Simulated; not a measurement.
**Screened interactions in KTiS2 (R-3m)**

Wanted: the parameters of a Hubbard-Kanamori model for KTiS2 (R-3m).

Program: an electronic-structure code. Level of theory: non-magnetic LDA, then constrained RPA, plane waves, PAW. Results are calculated unless marked as measured.

## (1) Starting point

The structure is trigonal, space group R-3m (No. 166). The conventional cell has a = 3.663 Å, b = 3.663 Å, c = 21.891 Å, α = 90.00°, β = 90.00°, γ = 120.00°. Nearest to K lie 6 S at 3.10 Å. Nearest to Ti lie 6 S at 2.52 Å. S has 3 Ti at 2.52 Å and 3 K at 3.10 Å nearest. Farther neighbours and most contacts between anions are not listed.

The cell and positions are those that the Materials Project relaxed with its own functionals (PBE, PBE+U or r2SCAN), kept fixed. At the settings of the band run the largest force is still 0.20 eV/Å. The default PAW set here is soft_2. Its files were made with PBE.

## (2) LDA bands and orbital weights

This step: DFT, LDA, plane waves, PAW.

input.yaml

```yaml
crystal:
  lattice:
    - [3.34957724, 5.93939535, 3.34957724]
    - [3.34957724, 3.34957724, 5.93939535]
    - [5.93939535, 3.34957724, 3.34957724]
  atoms:
    - { symbol: K, position: [0.5, 0.5, 0.5] }
    - { symbol: Ti, position: [0.0, 0.0, 0.0] }
    - { symbol: S, position: [0.729474, 0.729474, 0.729474] }
    - { symbol: S, position: [0.270526, 0.270526, 0.270526] }
kpoints:
  mp_grid: { grid: [12, 12, 12] }
  band_path:
    path:
      - [[0.0, 0.0, 0.0], [0.5, 0.5, 0.5], [0.81933673, 0.18066327, 0.5]]
      - [[0.5, -0.18066327, 0.18066327], [0.5, 0.0, 0.0], [0.0, 0.0, 0.0], [0.34033164, -0.34033164, 0.0]]
      - [[0.65966836, 0.0, 0.34033164], [0.5, 0.0, 0.5], [0.0, 0.0, 0.0]]
    npoints: 10
hamiltonian:
  xc: lda
scf:
  occupations: { method: gaussian, width: 0.08 }
  n_extra_bands: 19
  max_iter: 150
output:
  eigenvalues: true
  forces: true
  stress: true
  fatbands: true
  write_density: true
  write_potential: true
  elf: true
  volumetric_format: npy
```

Run with:

```sh
> dft run input.yaml --threads 4 --pin off --max-ram 9216MiB --backend cpu --events-out ev --progress --plain --runs-dir out
```

Numbers of over 12 decimals in the logs are rounded to 6 here.

Log:

```text
basis.fft_grid_basis auto: the FFT boxes are laid along the combinations [[1, -1, 0], [0, 1, 0], [0, -1, 1]] of the cell's own vectors, 3.663, 7.597 and 3.663 Å long. The dense box has 25×54×25 points. Along the cell's own vectors, as sized, it would have 54×54×54, 4.67 times as many. Of the 12 symmetry operations that the crystal satisfies within crystal.symmetry.tolerance (time reversal apart; of a slab, those that [...]
scf.n_extra_bands = 19 over 17 filled bands (N_el = 33.0): the run solves 36 bands
Engine: dft, aarch64-unknown-linux-gnu
Pseudopotentials: kind: paw
Pseudopotential: K, paw, valence charge 9, recommended cutoff 420 eV (normal), K.paw
Pseudopotential: Ti, paw, valence charge 12, recommended cutoff 420 eV (normal), Ti.paw
Pseudopotential: S, paw, valence charge 6, recommended cutoff 420 eV (normal), S.paw
Functional definition: SPW92
  exchange = slater_x
  correlation = pw_c
Crystal: 4 atoms, lattice volume = 84.769 Å³
Basis set: ecut = 420 eV, 1669 PW (Γ), FFT grids on a1−a2, a2, −a2+a3
Bands: 36, of which v1, the nominal top of the filled ones, is band 17 counted from 1 (16 counted from 0)
Symmetry: 12 space group operations
Space group: R-3m (ITA 166), of the structure as read, at distance tolerance 4.4e-5 Å
k-points: 189 of 1728
Non-local potential: K, projectors of the file, l = 0: 3, l = 1: 2, l = 2: 2
Non-local potential: Ti, projectors of the file, l = 0: 3, l = 1: 2, l = 2: 3, l = 3: 1
Non-local potential: S, projectors of the file, l = 0: 2, l = 1: 2, l = 2: 2
PAW form: soft (Blöchl's): semilocal exchange-correlation on the pseudo side does not see the compensation charge
PAW frozen core: K, regenerated for the run's functional, and the local potential with it (the file was generated under x = pbe(κ = 0.804, μ = 0.219515), c = pbe(β = 0.066725))
PAW frozen core: Ti, regenerated for the run's functional, and the local potential with it (the file was generated under x = pbe(κ = 0.804, μ = 0.219515), c = pbe(β = 0.066725))
PAW frozen core: S, regenerated for the run's functional, and the local potential with it (the file was generated under x = pbe(κ = 0.804, μ = 0.219515), c = pbe(β = 0.066725))
PAW one-centre angular grid: K, 110 points (default); XC on 64 Gauss nodes
PAW one-centre angular grid: Ti, 590 points (default); XC on 64 Gauss nodes
PAW one-centre angular grid: S, 110 points (default); XC on 64 Gauss nodes
Initial density: superposition of atomic densities (neutral atoms: chi_scale 0, normalization atom), corrected by the library's trained network
Initial wavefunctions: pseudopotential atomic-orbital guess
Functional: x = slater, c = lda
SCF iter   1: F=—  HF=-5691.339201 eV  |F-HF|=—  |Δ(HF+E_count)|=         —  Δρ=6.56e-3  dr2=3.68e-2  ethr=1.77e-3  ⟨swp⟩=5.2  Hψ=32210  notcnv=0  defer=1132
preconditioner: auto → LDOS  [metal: Δε(μ)=0.000 eV  Ē_g=14.382 eV  σ=0.080 eV  W_gap=0.00  n_scr=22 (ndim 8)  ℏωp=19.3 eV  f_vac=0.020  D(μ)=3.62/eV (n_scr^D=30)  β→1.0]
SCF iter   2: F=—  HF=-5691.329131 eV  |F-HF|=—  |Δ(HF+E_count)|=   1.01e-2  Δρ=2.01e-3  dr2=2.92e-3  ethr=1.11e-4  ⟨swp⟩=2.7  Hψ=11781  notcnv=0  defer=2233
SCF iter   3: F=—  HF=-5691.328197 eV  |F-HF|=—  |Δ(HF+E_count)|=   9.34e-4  Δρ=5.59e-4  dr2=3.70e-4  ethr=8.84e-6  ⟨swp⟩=2.0  Hψ=7916  notcnv=0  defer=2233
SCF iter   4: F=—  HF=-5691.328066 eV  |F-HF|=—  |Δ(HF+E_count)|=   1.32e-4  Δρ=1.32e-4  dr2=1.92e-5  ethr=1.12e-6  ⟨swp⟩=2.0  Hψ=5740  notcnv=0  defer=2233
SCF iter   5: F=—  HF=-5691.328064 eV  |F-HF|=—  |Δ(HF+E_count)|=   2.28e-6  Δρ=3.47e-5  dr2=1.42e-6  ethr=5.82e-8  ⟨swp⟩=2.0  Hψ=7319  notcnv=0  defer=2233
SCF iter   6: F=-5691.328063 eV  HF=-5691.328063 eV  |F-HF|=5.38e-9  |Δ(HF+E_count)|=   3.16e-7  Δρ=4.97e-6  dr2=1.60e-8  ethr=3.03e-10  ⟨swp⟩=12.1  Hψ=46253  notcnv=0
SCF 1 converged in 6 iterations: F = -5691.328063 eV  dr2 = 1.60e-8
  greatest PAW one-centre occupation: 0.999 electrons in one spin orbital (limit 2), on the Ti atom at site 1 (counted from 0), in its partial waves of l = 0
NSCF: frozen V_eff on 73 k-points
SCF converged after 6 iterations
Free energy (F): -5691.328063 eV
Harris-Foulkes:  -5691.328063 eV  (|F-HF|=5.38e-9)
Internal energy: -5691.316414 eV  (E = F + TS)
E sigma→0 (E₀):  -5691.322239 eV
Entropy (-TS):   -0.011649 eV (-2.912 meV/atom)
Fermi energy:    8.125018 eV
--- Per-component energies (eV) ---
  E_band       = -294.623151
  E_kinetic    = 739.292265
  E_local      = -1983.267488  (includes V_loc(G=0)·N_el)
  E_nonlocal   = 85.183591
  E_hartree    = 768.828367
  E_xc         = -423.084094
  E_vxc        = -461.871174  (∫ρ·V_xc dr)
  E_paw        = -2878.381044  (= ΣΔE_a)
  E_vpaw       = -211.616919  (= ΣTr[D̂ρ^β])
  E_aug_tail   = 0.000098  (compensation charges beyond the density's cutoff)
  E_ewald      = -2000.777954
  E_core_change = 0.889845  (= ΣΔE_core)
  E_smearing   = -0.011649  (= −TS)
  E_closure    = 0.000000  (closes the sum)
  Σ components = -5691.328063   (vs F -5691.328063, Δ=0.00e0)
--- Forces (eV/Å), atoms counted from 1 ---
  atom   1  K     -0.00000000     0.00000000    -0.00000000
  atom   2  Ti     0.00000000    -0.00000000    -0.00000000
  atom   3  S     -0.11766544    -0.11766544    -0.11766544
  atom   4  S      0.11766544     0.11766544     0.11766544
  max |Σ_I F_I| component: 1.39e-17 eV/Å
--- Stress (GPa, compression-positive) ---
       -6.387781       0.473955       0.473955
        0.473955      -6.387781       0.473955
        0.473955       0.473955      -6.387781
  P = ⅓ Tr σ = -6.3878 GPa (-63.878 kbar)
--- Band table (eV; the first three rows and the last of 189) ---
  k-point 0: bands = [... 13 lower, 6.0393, 6.7285, 6.7285, 8.0743, 8.0743, 8.3523, 10.1532, 10.3621, ... 15 higher]
  k-point 1: bands = [... 13 lower, 6.0983, 6.2460, 6.5366, 8.1331, 8.2510, 8.4556, 10.1482, 10.3332, ... 15 higher]
  k-point 2: bands = [... 13 lower, 5.3059, 6.1325, 6.1665, 8.0916, 8.5532, 8.7201, 9.8734, 10.2965, ... 15 higher]
  k-point 188: bands = [... 13 lower, 5.0429, 6.6358, 6.6358, 8.0835, 8.0835, 8.7226, 10.5366, 10.5882, ... 15 higher]
```

It took 8.5 s on 4 threads of Arm Neoverse V2, shared host; peak memory 0.69 GiB; 33 s of CPU time.

In the SCF lines HF is the Harris–Foulkes energy and dr2 the Hartree energy of the density residual, in eV; the loop may stop once dr2 is under the threshold and the program's other checks hold. Hψ counts applications of the Hamiltonian.

This step gave:

* pressure: -6.388 GPa

The electronic bands at the labelled points (eV, zero at the Fermi level):

```csv
point,band 14,band 15,band 16,band 17,band 18,band 19,band 20,band 21
Γ,-2.09,-1.40,-1.40,-0.05,-0.05,0.23,2.03,2.24
halfway,-2.58,-1.44,-1.44,-0.05,-0.05,0.45,2.23,2.35
T,-3.08,-1.49,-1.49,-0.04,-0.04,0.60,2.41,2.46
halfway,-3.44,-2.74,-2.29,0.16,0.33,0.97,1.77,1.96
H2,-3.51,-3.32,-3.30,0.32,0.76,0.78,2.08,2.18
jump to H0,-3.51,-3.32,-3.30,0.32,0.76,0.78,2.08,2.18
halfway,-3.58,-3.24,-3.20,0.16,0.74,0.84,1.94,2.46
L,-3.35,-3.27,-2.74,-0.33,0.72,0.94,2.49,2.60
halfway,-3.42,-2.31,-2.18,-0.14,0.63,0.86,1.67,2.21
Γ,-2.09,-1.40,-1.40,-0.05,-0.05,0.23,2.03,2.24
halfway,-3.48,-2.88,-2.30,0.18,0.56,0.92,1.68,2.13
S0,-3.51,-3.33,-3.30,0.32,0.77,0.78,2.03,2.20
jump to S2,-3.51,-3.33,-3.30,0.32,0.77,0.78,2.03,2.20
halfway,-3.49,-3.25,-3.02,-0.07,0.74,0.85,2.12,2.43
F,-3.41,-2.85,-2.65,-0.57,0.71,0.94,2.31,2.55
halfway,-3.40,-2.34,-2.34,-0.12,0.62,0.79,1.97,2.28
Γ,-2.09,-1.40,-1.40,-0.05,-0.05,0.23,2.03,2.24
```

Of the projections kept (Ti 3d, S 3p), the largest for each band there; the rest of the weight can lie on other orbitals:

```csv
point,band 14,band 15,band 16,band 17,band 18,band 19,band 20,band 21
Γ,S 3p 0.97,S 3p 0.99,S 3p 0.99,Ti 3d 0.97,Ti 3d 0.97,Ti 3d 0.72,Ti 3d 0.10,Ti 3d 0.54
T,S 3p 0.71,S 3p 0.98,S 3p 0.98,Ti 3d 0.97,Ti 3d 0.97,Ti 3d 0.79,S 3p 0.15,Ti 3d 0.56
H2,S 3p 0.95,S 3p 0.77,S 3p 0.77,Ti 3d 0.93,Ti 3d 0.84,Ti 3d 0.87,Ti 3d 0.64,Ti 3d 0.67
H0,S 3p 0.95,S 3p 0.77,S 3p 0.77,Ti 3d 0.93,Ti 3d 0.84,Ti 3d 0.87,Ti 3d 0.64,Ti 3d 0.67
L,S 3p 0.63,S 3p 0.95,S 3p 0.97,Ti 3d 0.83,Ti 3d 1.00,Ti 3d 0.91,Ti 3d 0.61,Ti 3d 0.64
Γ,S 3p 0.97,S 3p 0.99,S 3p 0.99,Ti 3d 0.97,Ti 3d 0.97,Ti 3d 0.72,Ti 3d 0.10,Ti 3d 0.54
```

ELF in the ac plane of the conventional cell at fractional y = 0.333, with atoms of K and Ti and S within 0.2 Å of it. It is the smooth field of the valence electrons, not physical close to the nuclei.

Ten even steps from '0' (0.02) to '9' (0.84), each cell a mean:
```
34443321111112
78998631000135
35654211232211
10000479999985
10000368999974
46765311111112
78988641000135
23332221222222
21012478878875
63125898534899
21001469999975
24443101232101
22332100000000
44554321000123
78887642111135
24443125544531
35554224544432
78888642111135
33333210000012
23443100000000
13332112344210
31002589999986
63125898524899
21011357777764
```
Columns run along a (3.7 Å), rows up along c (21.9 Å), edges of the conventional cell, whose origin can differ from the input's. Atoms in or near the plane, at fractional coordinates: K at (0.67, 0.83), Ti at (0.67, 0.33), S at (0.67, 0.06), S at (0.67, 0.60).

Valence density in the ac plane of the conventional cell at fractional y = 0.333, with atoms of K and Ti and S within 0.2 Å of it. It is the smooth field of the valence electrons, not physical close to the nuclei.

Values in units of 1e0 e/Å³, 24 rows by 14 columns, each cell a mean:
```
0.2 0.3 0.4 0.3 0.3 0.2 0.1 0.1 0.1 0.1 0.1 0.1 0.1 0.2
0.3 0.4 0.4 0.4 0.3 0.2 0.1 0.1 0.0 0.0 0.0 0.1 0.1 0.2
0.1 0.1 0.1 0.1 0.1 0.1 0.1 0.1 0.2 0.2 0.2 0.1 0.1 0.1
0.1 0.0 0.0 0.0 0.1 0.2 0.7 1.8 2.9 3.3 3.1 2.2 1.0 0.3
0.1 0.0 0.0 0.0 0.1 0.2 0.5 1.4 2.2 2.6 2.4 1.7 0.7 0.3
0.1 0.2 0.2 0.2 0.1 0.1 0.1 0.1 0.1 0.1 0.1 0.1 0.1 0.1
0.3 0.4 0.5 0.4 0.3 0.2 0.1 0.1 0.1 0.0 0.0 0.1 0.1 0.2
0.2 0.3 0.3 0.3 0.2 0.2 0.1 0.1 0.1 0.1 0.1 0.1 0.1 0.1
0.2 0.2 0.2 0.2 0.2 0.3 0.4 0.6 0.7 0.7 0.7 0.6 0.5 0.3
0.2 0.1 0.1 0.1 0.2 0.4 0.7 1.1 0.9 0.6 0.8 1.1 0.8 0.5
0.1 0.1 0.1 0.1 0.1 0.1 0.2 0.4 0.5 0.6 0.6 0.5 0.3 0.2
0.1 0.2 0.2 0.2 0.1 0.1 0.1 0.1 0.1 0.1 0.1 0.1 0.1 0.1
0.1 0.2 0.2 0.2 0.1 0.1 0.0 0.0 0.0 0.0 0.0 0.0 0.0 0.1
0.1 0.2 0.2 0.2 0.1 0.1 0.1 0.1 0.0 0.0 0.0 0.0 0.1 0.1
0.3 0.3 0.4 0.4 0.3 0.2 0.2 0.2 0.2 0.2 0.2 0.2 0.2 0.2
0.2 0.2 0.2 0.2 0.2 0.2 0.6 2.5 5.0 6.5 5.7 3.2 1.0 0.3
0.2 0.2 0.2 0.2 0.2 0.2 0.5 1.8 3.6 4.7 4.1 2.3 0.7 0.3
0.3 0.3 0.4 0.4 0.3 0.2 0.2 0.1 0.1 0.1 0.1 0.1 0.2 0.2
0.1 0.1 0.2 0.1 0.1 0.1 0.1 0.0 0.0 0.0 0.0 0.0 0.1 0.1
0.1 0.2 0.2 0.2 0.2 0.1 0.0 0.0 0.0 0.0 0.0 0.0 0.0 0.1
0.1 0.1 0.2 0.2 0.1 0.1 0.1 0.1 0.1 0.1 0.1 0.1 0.1 0.1
0.1 0.1 0.1 0.1 0.1 0.2 0.3 0.6 0.7 0.8 0.7 0.6 0.4 0.2
0.2 0.1 0.1 0.1 0.2 0.4 0.7 1.1 0.9 0.6 0.8 1.1 0.9 0.5
0.2 0.2 0.2 0.2 0.2 0.2 0.3 0.4 0.5 0.6 0.5 0.5 0.3 0.2
```
Columns run along a (3.7 Å), rows up along c (21.9 Å), edges of the conventional cell, whose origin can differ from the input's. Atoms in or near the plane, at fractional coordinates: K at (0.67, 0.83), Ti at (0.67, 0.33), S at (0.67, 0.06), S at (0.67, 0.60).

(Part 1 of 2 ends here.)

[Paths, hosts, dates, memory and timing lines, banners, echoed tables and standing remarks are left out of the program output.]

[Logs are printed without paths, hosts, clocks, repeated set-up lines and the standing remarks that a program may print on its own settings, such as how far it seeks lower states.]

[Runs of the session that timed out or met a known fault of the program may be left out.]

[Hosts, paths, dates, database ids (printed as entryN), source tags and the programs' standing remarks are cut or masked in the printed files.]
